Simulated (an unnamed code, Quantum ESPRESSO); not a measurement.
# GdS (Fm-3m): what goes wrong in a phonon run

What do faulty inputs do to a phonon run on GdS (Fm-3m)?

Calculated with Quantum ESPRESSO 7.5; DFT PBEsol, scalar-relativistic, plane waves, PseudoDojo norm-conserving, 4f in core pseudopotentials.

This is a report of a sequence of runs, with most program output left out.

**1. Set-up**

The structure is cubic, space group Fm-3m (No. 225). Conventional cell: a = 5.504 Å, b = 5.504 Å, c = 5.504 Å, α = 90.00°, β = 90.00°, γ = 90.00°. Gd has 6 S at 2.75 Å nearest. S has 6 Gd at 2.75 Å nearest. Farther neighbours and most contacts between anions are not listed.

**2. Ground state**

Perturbation theory inherits every error of the wavefunctions, so the threshold is set near the limit of the arithmetic. Occupations are smeared.

scf.in

```
 &control
    calculation='scf',
    prefix='x',
    outdir='./tmp',
    pseudo_dir='./pseudo',
    tprnfor=.true.,
    tstress=.true.,
 /
 &system
    ibrav=2,
    celldm(1)=10.40181137,
    nat=2,
    ntyp=2,
    ecutwfc=44.0,
    input_dft='pbesol',
    occupations='smearing',
    smearing='mv',
    degauss=0.02,
 /
 &electrons
    conv_thr=1.0d-12,
    mixing_beta=0.7,
    electron_maxstep=100,
 /
ATOMIC_SPECIES
 Gd    157.2500  Gd.upf
 S      32.0600  S.upf
ATOMIC_POSITIONS crystal
 Gd     0.000000000   0.000000000   0.000000000
 S      0.500000000   0.500000000   0.500000000
K_POINTS automatic
 12 12 12 0 0 0
```

Run with:

```
$ OMP_NUM_THREADS=1 mpirun -n 4 pw.x -nk 4 -in scf.in > scf.out
```

The job ended after 10 s (4 MPI ranks of Arm Neoverse V2, shared host; 40 s of CPU time).

This step gave:

```yaml
volume_per_atom: 20.85 Å³
pressure: -0.154 GPa
gap_on_the_k_mesh: 0 eV
```

The cell stands at -0.15 GPa, close enough for phonons.

**3. Linear response at Γ**

At q = 0 one unit cell holds all displacements; symmetry groups them into irreducible representations that are solved one by one. With smeared occupations no response to a homogeneous field can be asked.

ph.in

```
phonons
 &inputph
    prefix='x',
    outdir='./tmp',
    fildyn='g.dyn',
    tr2_ph=1.0d-18,
    alpha_mix(1)=0.4,
    nmix_ph=8,
 /
0.000000000 0.000000000 0.000000000
```

Run with:

```
$ OMP_NUM_THREADS=1 mpirun -n 4 ph.x -nk 4 -in ph.in > ph.out
```

It took 59 s on 4 MPI ranks; 3.9 min of CPU time.

This step gave:

- largest acoustic frequency at the zone centre before the sum rule: -6.25 cm⁻¹
- highest optical zone-centre mode (no LO-TO term): 281.9 cm⁻¹
- lowest optical zone-centre mode: 281.9 cm⁻¹

The acoustic modes at Γ come out as far as 6.2 cm⁻¹ from zero, where they should vanish, a small numerical error.

**4. Self-consistent run for the response: a cutoff typed in eV**

A fault is put into the input on purpose.

scf.in, as its differences from that of step 2:

```diff
@@ -13,3 +13,3 @@
     ntyp=2,
-    ecutwfc=44.0,
+    ecutwfc=599,
     input_dft='pbesol',
@@ -20,5 +20,5 @@
  &electrons
-    conv_thr=1.0d-12,
+    conv_thr=1.0d-10,
     mixing_beta=0.7,
-    electron_maxstep=100,
+    electron_maxstep=60,
  /
```

Run with:

```
$ OMP_NUM_THREADS=1 mpirun -n 4 pw.x -nk 4 -in scf.in > scf.out
```

Wall time 90 s (4 MPI ranks).

The run was cut off at its time limit.

The fault: a cutoff typed in eV.

pw.x reads Rydberg, so the basis is 13.6 times higher in energy and about 50 times larger than meant.

**5. Self-consistent run for the response: a cutoff far too low**

scf.in, as its differences from that of step 4:

```diff
@@ -13,3 +13,3 @@
     ntyp=2,
-    ecutwfc=599,
+    ecutwfc=14.0,
     input_dft='pbesol',
```

It took 2 s on 4 MPI ranks; 7.7 s of CPU time.

The program raised no error, yet the settings are not those of a careful run.

The fault: a cutoff far too low; the pressure is -319.2 GPa against -0.154 GPa in the sound run.

The basis can't describe the potentials; the cutoff belongs at or above the value recommended for the files.

**6. Linear response at Γ: a cutoff far too low**

The response is run on the faulty ground state of the step before.

It starts from a fresh copy of the ground state of step 5.

ph.in

```
phonons
 &inputph
    prefix='x',
    outdir='./tmp',
    fildyn='b.dyn',
    tr2_ph=1.0d-18,
    alpha_mix(1)=0.4,
    nmix_ph=8,
    niter_ph=50,
 /
0.000000000 0.000000000 0.000000000
```

Run with:

```
$ OMP_NUM_THREADS=1 mpirun -n 4 ph.x -nk 4 -in ph.in > ph.out
```

The job ended after 17 s (4 MPI ranks; 67 s of CPU time).

The program raised no error, yet the settings are not those of a careful run.

The fault: a cutoff far too low; the modes run from -10 to 287 cm⁻¹, where the sound run has -6 to 282 cm⁻¹.

The basis can't describe the potentials; the cutoff belongs at or above the value recommended for the files.

**7. Outcome**

| Item | Value |
| --- | --- |
| A cutoff typed in eV (pw.x) | cut off at the time limit |
| A cutoff far too low (pw.x) | ran to the end; the pressure is -319.2 GPa against -0.154 GPa in the sound run |
| A cutoff far too low (ph.x) | ran to the end; the modes run from -10 to 287 cm⁻¹, where the sound run has -6 to 282 cm⁻¹ |

What this shows: It runs on without an error for a cutoff far too low; there the results, not the exit status, have to be read. With a cutoff typed in eV the run met its time limit without a result.

[Host names and launcher messages were left out of these logs when they were recorded.]

[Logs are printed without paths, hosts, clocks, repeated set-up lines and the standing remarks that a program may print on its own settings, such as how far it seeks lower states.]

[Hosts, paths, dates, database ids (printed as entryN), source tags and the programs' standing remarks are cut or masked in the printed files.]
